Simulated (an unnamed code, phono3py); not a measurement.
# SrCl2 (Fm-3m): solver, mesh and scattering choices in phono3py

The second- and third-order constants of SrCl2 come from an earlier supercell run; what does phono3py make of them?

Measurements to reproduce:
- thermal conductivity 2.3 W/m/K near room temperature (given in “Predicting the lattice thermal conductivity of solids by solving the Boltzmann transport equation: AFLOW - AAPL an automated, accurate and efficient framework”, 2017, arXiv:1611.05481)

Calculated with phono3py 4.10.0; DFT RPBE, scalar-relativistic, plane waves, PAW; phono3py on the unnamed code's force constants.

## (1) The structure

Symmetry: Fm-3m, No. 225, cubic system. Conventional cell: a = 7.181 Å, b = 7.181 Å, c = 7.181 Å, α = 90.00°, β = 90.00°, γ = 90.00°. Nearest to Sr lie 8 Cl at 3.11 Å. Nearest to Cl lie 4 Sr at 3.11 Å. Farther neighbours and most contacts between anions are not listed.

## (2) Relaxation-time solution

The base run: each mode relaxes on its own with natural isotopes, and rates are split into normal and umklapp parts.

Input file phono3py.yaml:

```yaml
phono3py:
  version: "4.10.0"
  frequency_unit_conversion_factor: 15.633302
  symmetry_tolerance: 1.00000e-05

physical_unit:
  atomic_mass: "AMU"
  length: "angstrom"

space_group:
  type: "Fm-3m"
  number: 225
  Hall_symbol: "-F 4 2 3"

primitive_matrix:
- [  1.000000000000000,  0.000000000000000,  0.000000000000000 ]
- [  0.000000000000000,  1.000000000000000,  0.000000000000000 ]
- [  0.000000000000000,  0.000000000000000,  1.000000000000000 ]

supercell_matrix:
- [   2,   0,   0 ]
- [   0,   2,   0 ]
- [   0,   0,   2 ]

# [primitive_cell block left out]
unit_cell:
  lattice:
  - [     0.000000000000000,     3.590749273500000,     3.590749273500000 ] # a
  - [     3.590749273500000,     0.000000000000000,     3.590749273500000 ] # b
  - [     3.590749273500000,     3.590749273500000,     0.000000000000000 ] # c
  points:
  - symbol: Sr # 1
    coordinates: [  0.000000000000000,  0.000000000000000,  0.000000000000000 ]
    mass: 87.620000
    reduced_to: 1
  - symbol: Cl # 2
    coordinates: [  0.250000000000000,  0.250000000000000,  0.250000000000000 ]
    mass: 35.450000
    reduced_to: 2
  - symbol: Cl # 3
    coordinates: [  0.750000000000000,  0.750000000000000,  0.750000000000000 ]
    mass: 35.450000
    reduced_to: 3

# [supercell block left out]
phonon_supercell_matrix:
- [   4,   0,   0 ]
- [   0,   4,   0 ]
- [   0,   0,   4 ]

# [phonon_primitive_cell block left out]
# [phonon_supercell block left out]
nac:
  born_effective_charge:
  - # 1 (Sr)
    - [  2.511764927721853,  0.000000000000000,  0.000000000000000 ]
    - [  0.000000000000000,  2.511764927721853,  0.000000000000000 ]
    - [  0.000000000000000,  0.000000000000000,  2.511764927721853 ]
  - # 2 (Cl)
    - [ -1.255882463860927,  0.000000000000000,  0.000000000000000 ]
    - [  0.000000000000000, -1.255882463860927,  0.000000000000000 ]
    - [  0.000000000000000,  0.000000000000000, -1.255882463860927 ]
  - # 3 (Cl)
    - [ -1.255882463860927,  0.000000000000000,  0.000000000000000 ]
    - [  0.000000000000000, -1.255882463860927,  0.000000000000000 ]
    - [  0.000000000000000,  0.000000000000000, -1.255882463860927 ]
  dielectric_constant:
    - [  2.743242472506736,  0.000000000000000,  0.000000000000000 ]
    - [  0.000000000000000,  2.743242472506736,  0.000000000000000 ]
    - [  0.000000000000000,  0.000000000000000,  2.743242472506736 ]
  unit_conversion_factor: 14.399645
```

Command:

```console
> phono3py phono3py.yaml --mesh 15 15 15 --br --isotope --nu --ts 50 100 150 200 300 400 500 600 800
```

Log:

```text
Rust backend (phonors) using rayon (4 threads).
Running in phono3py.load mode.
Spglib version 2.8.0
----------------------------- General settings -----------------------------
Run mode: conductivity-RTA
HDF5 data compression filter: gzip
Crystal structure was read from "phono3py.yaml".
Supercell (dim): [2 2 2]
Phonon supercell (dim-fc2): [4 4 4]
Primitive matrix:
  [1. 0. 0.]
  [0. 1. 0.]
  [0. 0. 1.]
Spacegroup: Fm-3m (225)
Use -v option to watch primitive cell, unit cell, and supercell structures.
NAC parameters were read from "phono3py.yaml".
fc3 was read from "fc3.hdf5".
fc2 was read from "fc2.hdf5".
----------------------------- Force constants ------------------------------
Max drift of fc3: -0.00000000 (xzx) -0.00000000 (xzx) -0.00000000 (xxz)
Max drift of fc2: 0.00000000 (zz) 0.00000000 (zz)
--------------------------- Calculation settings ---------------------------
Non-analytical term correction (NAC): True
NAC unit conversion factor:  14.39964
BZ integration: Tetrahedron-method
Temperature:  50.0  100.0  150.0  200.0  300.0 ... 800.0
Cutoff frequency: 0.01
Mesh sampling: [ 15 15 15 ]
Generating grid system ... [ 15 15 15 ]
fc3-r2q-transformation over three atoms: True
--------------------------- Phonon calculations ----------------------------
Use NAC by Gonze et al. (no real space sum in current implementation)
  PRB 50, 13035(R) (1994), PRB 55, 10355 (1997)
  G-cutoff distance: 0.92, Number of G-points: 307, Lambda: 0.16
Running harmonic phonon calculations...
-------------------- Lattice thermal conductivity (RTA) --------------------
Running heat capacity calculations...
Running velocity calculations...
Running isotope scattering calculations with tetrahedron method...
======================= Grid point 0 (1/120) =======================
q-point: ( 0.00  0.00  0.00)
Boundary mean free path (millimeter): 1000.000
Mass variance parameters: 6.10e-05 5.83e-04 5.83e-04
Number of triplets: 120
Frequency     group velocity (x, y, z)     |gv|
   0.000   (   0.000    0.000    0.000)    0.000
   0.000   (   0.000    0.000    0.000)    0.000
   0.000   (   0.000    0.000    0.000)    0.000
   3.209   (   0.000    0.000    0.000)    0.000
   3.209   (   0.000    0.000    0.000)    0.000
   3.209   (   0.000    0.000    0.000)    0.000
   4.769   (   0.000    0.000    0.000)    0.000
   4.769   (   0.000    0.000    0.000)    0.000
   4.769   (   0.000    0.000    0.000)    0.000
======================= Grid point 1 (2/120) =======================
q-point: ( 0.07  0.00  0.00)
Boundary mean free path (millimeter): 1000.000
Mass variance parameters: 6.10e-05 5.83e-04 5.83e-04
Number of triplets: 344
Frequency     group velocity (x, y, z)     |gv|
   0.389   ( -13.795   13.795   13.795)   23.894
   0.389   ( -13.795   13.795   13.795)   23.894
   0.583   ( -20.707   20.707   20.707)   35.865
   3.219   (  -0.677    0.677    0.677)    1.172
   3.219   (  -0.677    0.677    0.677)    1.172
   4.754   (   1.119   -1.119   -1.119)    1.938
   4.754   (   1.119   -1.119   -1.119)    1.938
[...]
[117 grid points left out]
======================= Grid point 802 (120/120) =======================
q-point: (-0.27  0.47  0.20)
Boundary mean free path (millimeter): 1000.000
Mass variance parameters: 6.10e-05 5.83e-04 5.83e-04
Number of triplets: 904
Frequency     group velocity (x, y, z)     |gv|
[...]
1.920   ( -12.711   -7.221    0.000)   14.619
   2.027   (   2.004    0.346   -0.000)    2.034
   2.977   (  -0.742   21.497   -0.000)   21.510
   3.166   (   1.473  -19.849    0.000)   19.904
   3.831   (   0.667   26.884   -0.000)   26.893
   4.090   (  -2.201  -25.459    0.000)   25.554
   5.208   (   2.230    2.267   -0.000)    3.180
   5.548   (   1.182   -1.843    0.000)    2.190
=================== End of collection of collisions ===================
----------- Thermal conductivity (W/m-k) with tetrahedron method -----------
#  T(K)        xx         yy         zz         yz         xz         xy
   50.0       6.436      6.436      6.436     -0.000     -0.000      0.000
  100.0       2.912      2.912      2.912     -0.000     -0.000      0.000
  150.0       1.922      1.922      1.922     -0.000     -0.000      0.000
  200.0       1.439      1.439      1.439     -0.000     -0.000      0.000
  300.0       0.959      0.959      0.959     -0.000     -0.000      0.000
  400.0       0.720      0.720      0.720     -0.000     -0.000      0.000
  500.0       0.576      0.576      0.576     -0.000     -0.000      0.000
  600.0       0.480      0.480      0.480     -0.000     -0.000      0.000
  800.0       0.360      0.360      0.360     -0.000     -0.000      0.000

Thermal conductivity related properties were written into
"kappa-m151515.hdf5".
Summary of calculation was written in "phono3py.yaml".
```

The job ended after 11 s (4 threads of Arm Neoverse V1, shared host; peak memory 0.26 GiB; 39 s of CPU time).

Numbers from this step:

```yaml
kappa_at_300_k: 0.9592 W/m/K
kappa_xx_yy_zz_at_300_k: 0.9592, 0.9592, 0.9592 W/m/K
normal_share_of_three_phonon_scattering_at_300_k: 0.45
```

W/m/K. Kappa, by row:

```csv
T (K),xx,yy,zz,yz,xz,xy
50,6.436,6.436,6.436,0,0,0
100,2.912,2.912,2.912,0,0,0
150,1.922,1.922,1.922,0,0,0
200,1.439,1.439,1.439,0,0,0
300,0.9592,0.9592,0.9592,0,0,0
400,0.7196,0.7196,0.7196,0,0,0
500,0.5758,0.5758,0.5758,0,0,0
600,0.4799,0.4799,0.4799,0,0,0
800,0.36,0.36,0.36,0,0,0
```

The lattice thermal conductivity, xx by temperature:

```csv
temperature (K),"lattice thermal conductivity, xx (W/m/K)"
50,6.44
100,2.91
150,1.92
200,1.44
300,0.959
400,0.720
500,0.576
600,0.480
800,0.36
```

Mean scattering rate at 300 K against frequency:

```csv
frequency (THz),normal (1/ps),umklapp (1/ps)
0.13,-,-
0.39,0.0864,0.0136
0.64,0.163,0.055
0.90,0.272,0.146
1.16,0.383,0.288
1.42,0.61,0.705
1.68,0.564,0.788
1.93,0.56,0.842
2.19,0.664,0.961
2.45,0.655,0.924
2.71,0.898,1.09
2.96,1.14,1.25
3.22,1.16,1.35
3.48,1.2,1.51
3.74,0.977,1.47
3.99,1.06,1.41
4.25,1.1,1.51
4.51,1.37,1.77
4.77,1.5,1.67
5.03,1.24,2
5.28,1.57,2.2
5.54,1.63,2.47
5.80,1.99,2.14
6.06,2.3,0.875
```

The base value at 300 K is 0.959 W/(m K).

The lattice thermal conductivity, xx is 0.959 W/m/K at 300 K, going as T^-1.0 above 200 K.

## (3) Two programs, one set of constants

This step: DFT RPBE, scalar-relativistic, plane waves, PAW (unnamed code).

The unnamed code's figure includes its coherence part. Comparison, by row:

```csv
T (K),unnamed-code RTA (W/m/K),phono3py RTA (W/m/K),difference (%)
50,6.773,6.436,-4.98
100,3.166,2.912,-8.02
150,2.174,1.922,-11.59
200,1.69,1.439,-14.85
300,1.208,0.9592,-20.6
400,0.9642,0.7196,-25.37
500,0.8159,0.5758,-29.43
600,0.7152,0.4799,-32.9
800,0.5855,0.36,-38.51
```

## (4) Without isotopes, third order supercell 2×2×2, supercell 4×4×4

Leaving out the isotope term shows how much the natural mass disorder scatters.

This step: DFT RPBE, scalar-relativistic, plane waves, PAW; phono3py on the unnamed code's force constants (phono3py 4.10.0).

phono3py.yaml is that of step 2.

Command:

```console
> phono3py phono3py.yaml --mesh 15 15 15 --br --ts 50 100 150 200 300 400 500 600 800
```

Log:

```text
[banner, memory and clock lines left out]
Rust backend (phonors) using rayon (4 threads).
Running in phono3py.load mode.
Spglib version 2.8.0
----------------------------- General settings -----------------------------
Run mode: conductivity-RTA
HDF5 data compression filter: gzip
Crystal structure was read from "phono3py.yaml".
Supercell (dim): [2 2 2]
Phonon supercell (dim-fc2): [4 4 4]
Primitive matrix:
  [1. 0. 0.]
  [0. 1. 0.]
  [0. 0. 1.]
Spacegroup: Fm-3m (225)
Use -v option to watch primitive cell, unit cell, and supercell structures.
NAC parameters were read from "phono3py.yaml".
fc3 was read from "fc3.hdf5".
fc2 was read from "fc2.hdf5".
----------------------------- Force constants ------------------------------
Max drift of fc3: -0.00000000 (xzx) -0.00000000 (xzx) -0.00000000 (xxz)
Max drift of fc2: 0.00000000 (zz) 0.00000000 (zz)
--------------------------- Calculation settings ---------------------------
Non-analytical term correction (NAC): True
NAC unit conversion factor:  14.39964
BZ integration: Tetrahedron-method
Temperature:  50.0  100.0  150.0  200.0  300.0 ... 800.0
Cutoff frequency: 0.01
Mesh sampling: [ 15 15 15 ]
Generating grid system ... [ 15 15 15 ]
fc3-r2q-transformation over three atoms: True
--------------------------- Phonon calculations ----------------------------
  PRB 50, 13035(R) (1994), PRB 55, 10355 (1997)
  G-cutoff distance: 0.92, Number of G-points: 307, Lambda: 0.16
Running harmonic phonon calculations...
-------------------- Lattice thermal conductivity (RTA) --------------------
Running heat capacity calculations...
Running velocity calculations...
======================= Grid point 0 (1/120) =======================
q-point: ( 0.00  0.00  0.00)
Boundary mean free path (millimeter): 1000.000
Number of triplets: 120
Frequency     group velocity (x, y, z)     |gv|
   0.000   (   0.000    0.000    0.000)    0.000
   0.000   (   0.000    0.000    0.000)    0.000
   0.000   (   0.000    0.000    0.000)    0.000
   3.209   (   0.000    0.000    0.000)    0.000
   3.209   (   0.000    0.000    0.000)    0.000
   3.209   (   0.000    0.000    0.000)    0.000
   4.769   (   0.000    0.000    0.000)    0.000
   4.769   (   0.000    0.000    0.000)    0.000
   4.769   (   0.000    0.000    0.000)    0.000
======================= Grid point 1 (2/120) =======================
q-point: ( 0.07  0.00  0.00)
Boundary mean free path (millimeter): 1000.000
Number of triplets: 344
Frequency     group velocity (x, y, z)     |gv|
   0.389   ( -13.795   13.795   13.795)   23.894
   0.389   ( -13.795   13.795   13.795)   23.894
   0.583   ( -20.707   20.707   20.707)   35.865
   3.219   (  -0.677    0.677    0.677)    1.172
   3.219   (  -0.677    0.677    0.677)    1.172
   4.754   (   1.119   -1.119   -1.119)    1.938
   4.754   (   1.119   -1.119   -1.119)    1.938
[...]
[117 grid points left out]
======================= Grid point 802 (120/120) =======================
q-point: (-0.27  0.47  0.20)
Boundary mean free path (millimeter): 1000.000
Number of triplets: 904
Frequency     group velocity (x, y, z)     |gv|
[...]
1.920   ( -12.711   -7.221    0.000)   14.619
   2.027   (   2.004    0.346   -0.000)    2.034
   2.977   (  -0.742   21.497   -0.000)   21.510
   3.166   (   1.473  -19.849    0.000)   19.904
   3.831   (   0.667   26.884   -0.000)   26.893
   4.090   (  -2.201  -25.459    0.000)   25.554
   5.208   (   2.230    2.267   -0.000)    3.180
   5.548   (   1.182   -1.843    0.000)    2.190
=================== End of collection of collisions ===================
----------- Thermal conductivity (W/m-k) with tetrahedron method -----------
#  T(K)        xx         yy         zz         yz         xz         xy
   50.0       6.543      6.543      6.543     -0.000     -0.000      0.000
  100.0       2.935      2.935      2.935     -0.000     -0.000      0.000
  150.0       1.933      1.933      1.933     -0.000     -0.000      0.000
  200.0       1.445      1.445      1.445     -0.000     -0.000      0.000
  300.0       0.962      0.962      0.962     -0.000     -0.000      0.000
  400.0       0.721      0.721      0.721     -0.000     -0.000      0.000
  500.0       0.577      0.577      0.577     -0.000     -0.000      0.000
  600.0       0.481      0.481      0.481     -0.000     -0.000      0.000
  800.0       0.360      0.360      0.360     -0.000     -0.000      0.000

Thermal conductivity related properties were written into
"kappa-m151515.hdf5".
Summary of calculation was written in "phono3py.yaml".
```

Elapsed: 8.6 s, on 4 threads; peak memory 0.26 GiB.

This step gave:

* κ at 300 K: 0.962 W/m/K
* κ xx, yy, zz at 300 K: 0.962, 0.962, 0.962 W/m/K

W/m/K. Kappa, by row:

```csv
T (K),xx,yy,zz,yz,xz,xy
50,6.543,6.543,6.543,0,0,0
100,2.935,2.935,2.935,0,0,0
150,1.933,1.933,1.933,0,0,0
200,1.445,1.445,1.445,0,0,0
300,0.962,0.962,0.962,0,0,0
400,0.7212,0.7212,0.7212,0,0,0
500,0.5768,0.5768,0.5768,0,0,0
600,0.4806,0.4806,0.4806,0,0,0
800,0.3604,0.3604,0.3604,0,0,0
```

κ at 300 K goes from 0.959 in the base run to 0.962 W/(m K).

## (5) Another q-mesh, third order supercell 2×2×2, supercell 4×4×4

The q-mesh of the transport sums changes, with the same scattering terms.

phono3py.yaml is that of step 4.

Command:

```console
> phono3py phono3py.yaml --mesh 3 3 3 --br --isotope --ts 100 300 600
```

Log:

```text
[banner, memory and clock lines left out]
Rust backend (phonors) using rayon (4 threads).
Running in phono3py.load mode.
Spglib version 2.8.0
----------------------------- General settings -----------------------------
Run mode: conductivity-RTA
HDF5 data compression filter: gzip
Crystal structure was read from "phono3py.yaml".
Supercell (dim): [2 2 2]
Phonon supercell (dim-fc2): [4 4 4]
Primitive matrix:
  [1. 0. 0.]
  [0. 1. 0.]
  [0. 0. 1.]
Spacegroup: Fm-3m (225)
Use -v option to watch primitive cell, unit cell, and supercell structures.
NAC parameters were read from "phono3py.yaml".
fc3 was read from "fc3.hdf5".
fc2 was read from "fc2.hdf5".
----------------------------- Force constants ------------------------------
Max drift of fc3: -0.00000000 (xzx) -0.00000000 (xzx) -0.00000000 (xxz)
Max drift of fc2: 0.00000000 (zz) 0.00000000 (zz)
--------------------------- Calculation settings ---------------------------
Non-analytical term correction (NAC): True
NAC unit conversion factor:  14.39964
BZ integration: Tetrahedron-method
Temperature:  100.0  300.0  600.0
Cutoff frequency: 0.01
Mesh sampling: [ 3 3 3 ]
Generating grid system ... [ 3 3 3 ]
fc3-r2q-transformation over three atoms: True
--------------------------- Phonon calculations ----------------------------
  PRB 50, 13035(R) (1994), PRB 55, 10355 (1997)
  G-cutoff distance: 0.92, Number of G-points: 307, Lambda: 0.16
Running harmonic phonon calculations...
-------------------- Lattice thermal conductivity (RTA) --------------------
Running heat capacity calculations...
Running velocity calculations...
Running isotope scattering calculations with tetrahedron method...
======================= Grid point 0 (1/4) =======================
q-point: ( 0.00  0.00  0.00)
Boundary mean free path (millimeter): 1000.000
Mass variance parameters: 6.10e-05 5.83e-04 5.83e-04
Number of triplets: 4
Frequency     group velocity (x, y, z)     |gv|
   0.000   (   0.000    0.000    0.000)    0.000
   0.000   (   0.000    0.000    0.000)    0.000
   0.000   (   0.000    0.000    0.000)    0.000
   3.209   (   0.000    0.000    0.000)    0.000
   3.209   (   0.000    0.000    0.000)    0.000
   3.209   (   0.000    0.000    0.000)    0.000
   4.769   (   0.000    0.000    0.000)    0.000
   4.769   (   0.000    0.000    0.000)    0.000
   4.769   (   0.000    0.000    0.000)    0.000
======================= Grid point 1 (2/4) =======================
q-point: ( 0.33  0.00  0.00)
Boundary mean free path (millimeter): 1000.000
Mass variance parameters: 6.10e-05 5.83e-04 5.83e-04
Number of triplets: 6
Frequency     group velocity (x, y, z)     |gv|
   1.586   (  -5.933    5.933    5.933)   10.276
   1.586   (  -5.933    5.933    5.933)   10.276
   2.573   ( -13.607   13.607   13.607)   23.568
   3.512   (  -5.157    5.157    5.157)    8.932
   3.512   (  -5.157    5.157    5.157)    8.932
   4.385   (   5.281   -5.281   -5.281)    9.146
   4.385   (   5.281   -5.281   -5.281)    9.146
[...]
======================= Grid point 4 (3/4) =======================
q-point: ( 0.33  0.33  0.00)
Boundary mean free path (millimeter): 1000.000
Mass variance parameters: 6.10e-05 5.83e-04 5.83e-04
Number of triplets: 6
Frequency     group velocity (x, y, z)     |gv|
[...]
======================= Grid point 5 (4/4) =======================
q-point: (-0.33  0.33  0.00)
Boundary mean free path (millimeter): 1000.000
Mass variance parameters: 6.10e-05 5.83e-04 5.83e-04
Number of triplets: 8
Frequency     group velocity (x, y, z)     |gv|
[...]
1.904   (   1.608   -1.608    0.000)    2.275
   2.848   (  -8.592    8.592    0.000)   12.150
   2.983   (  -5.427    5.427    0.000)    7.676
   3.122   ( -14.861   14.861    0.000)   21.017
   3.409   (   2.750   -2.750    0.000)    3.889
   4.558   (   8.423   -8.423    0.000)   11.913
   4.909   (  -0.102    0.102    0.000)    0.144
   5.512   (   4.073   -4.073    0.000)    5.759
=================== End of collection of collisions ===================
----------- Thermal conductivity (W/m-k) with tetrahedron method -----------
#  T(K)        xx         yy         zz         yz         xz         xy
  100.0       1.493      1.493      1.493     -0.000     -0.000      0.000
  300.0       0.537      0.537      0.537     -0.000     -0.000      0.000
  600.0       0.271      0.271      0.271     -0.000     -0.000      0.000

Thermal conductivity related properties were written into
"kappa-m333.hdf5".
Summary of calculation was written in "phono3py.yaml".
```

Run time: 1.1 s. Hardware: 4 threads; peak memory 0.26 GiB.

Numbers from this step:

```yaml
kappa_at_300_k: 0.5366 W/m/K
kappa_xx_yy_zz_at_300_k: 0.5366, 0.5366, 0.5366 W/m/K
```

W/m/K. Kappa, by row:

```csv
T (K),xx,yy,zz,yz,xz,xy
100,1.493,1.493,1.493,0,0,0
300,0.5366,0.5366,0.5366,0,0,0
600,0.2709,0.2709,0.2709,0,0,0
```

This mesh is too coarse for the transport sums: κ at 300 K comes out at 0.537 against 0.959 W/(m K) in the base run.

(Continued in part 2 of 5.)

[Logs are printed without paths, hosts, clocks, repeated set-up lines and the standing remarks that a program may print on its own settings, such as how far it seeks lower states.]

[Hosts, paths, dates, database ids (printed as entryN), source tags and the programs' standing remarks are cut or masked in the printed files.]

[A step with changed settings may run another functional than the one named; its input shows which.]

[Pressures of single members of a volume series are the stress at the run's cutoff; with an incomplete basis they can lie off −dE/dV of the same runs, and they are not shown converged.]
